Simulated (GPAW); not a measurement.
CdTe (F-43m), treated twice.

The database entry behind the starting cell differs from later determinations by our own check (an axis about 1.1 % short against later determinations), so it need not match the best structure at ambient conditions.

The structure is cubic, space group F-43m (No. 216). The conventional cell has a = 6.410 Å, b = 6.410 Å, c = 6.410 Å, α = 90.00°, β = 90.00°, γ = 90.00°. Cd has 4 Te at 2.78 Å nearest. Te has 4 Cd at 2.78 Å nearest. Farther neighbours and most contacts between anions are not listed.

```xyz
2
Lattice="0.0000 3.2050 3.2050 3.2050 0.0000 3.2050 3.2050 3.2050 0.0000" Properties=species:S:1:pos:R:3 pbc="T T T"
Cd    0.0000    0.0000    0.0000
Te    1.6025    1.6025    1.6025
```

The cell and positions come from the Crystallography Open Database and are kept as given unless a step says otherwise. Spin-orbit coupling is left out unless a run names it.

The first (GPAW, G0W0 on LDA, PAW, 4×4×4 mesh, 149 bands, screening to 100 eV, Godby-Needs plasmon pole) moved the gap on the mesh from 0.61 eV to 1.54 eV.

**Question.** What gap does the second give (GPAW, G0W0 on LDA, PAW, 4×4×4 mesh, 149 bands, screening to 100 eV, multipole)?

1.55 eV, that is +0.02 eV from the first. These two treatments agree here; that need not hold for other pole counts or grids.

These stock PAW sets were not made for GW; the filled d or f shell of Te lies in the frozen core, which bears on start and correction.

In the G0W0 run levels were corrected at 1 k point alone, so a gap called «on the mesh» is the least over those, and an edge elsewhere would be missed.

Measured cost of this study's runs, whether or not they are used above (GPAW, LDA, CdTe, 2 atoms, k-mesh 4×4×4, cutoff 450 eV), all on 4 MPI ranks of Arm Neoverse V2, shared host:

| run | bands | screening cutoff | frequencies | wall time |
| --- | --- | --- | --- | --- |
| states at fixed density | 159 | – | – | 9 s |
| G0W0 | 149 | 100 eV | plasmon pole | 26 s |
| G0W0 | 149 | 100 eV | – | 42 s |

Each time is that of one step. Some steps read the files of earlier runs, which need not all be listed here.

[Paths, hosts, dates, memory and timing lines, banners, echoed tables and standing remarks are left out of the program output.]

[Logs are printed without paths, hosts, clocks, repeated set-up lines and the standing remarks that a program may print on its own settings, such as how far it seeks lower states.]

[Runs of the session that timed out or met a known fault of the program may be left out.]

[Hosts, paths, dates, database ids (printed as entryN), source tags and the programs' standing remarks are cut or masked in the printed files.]
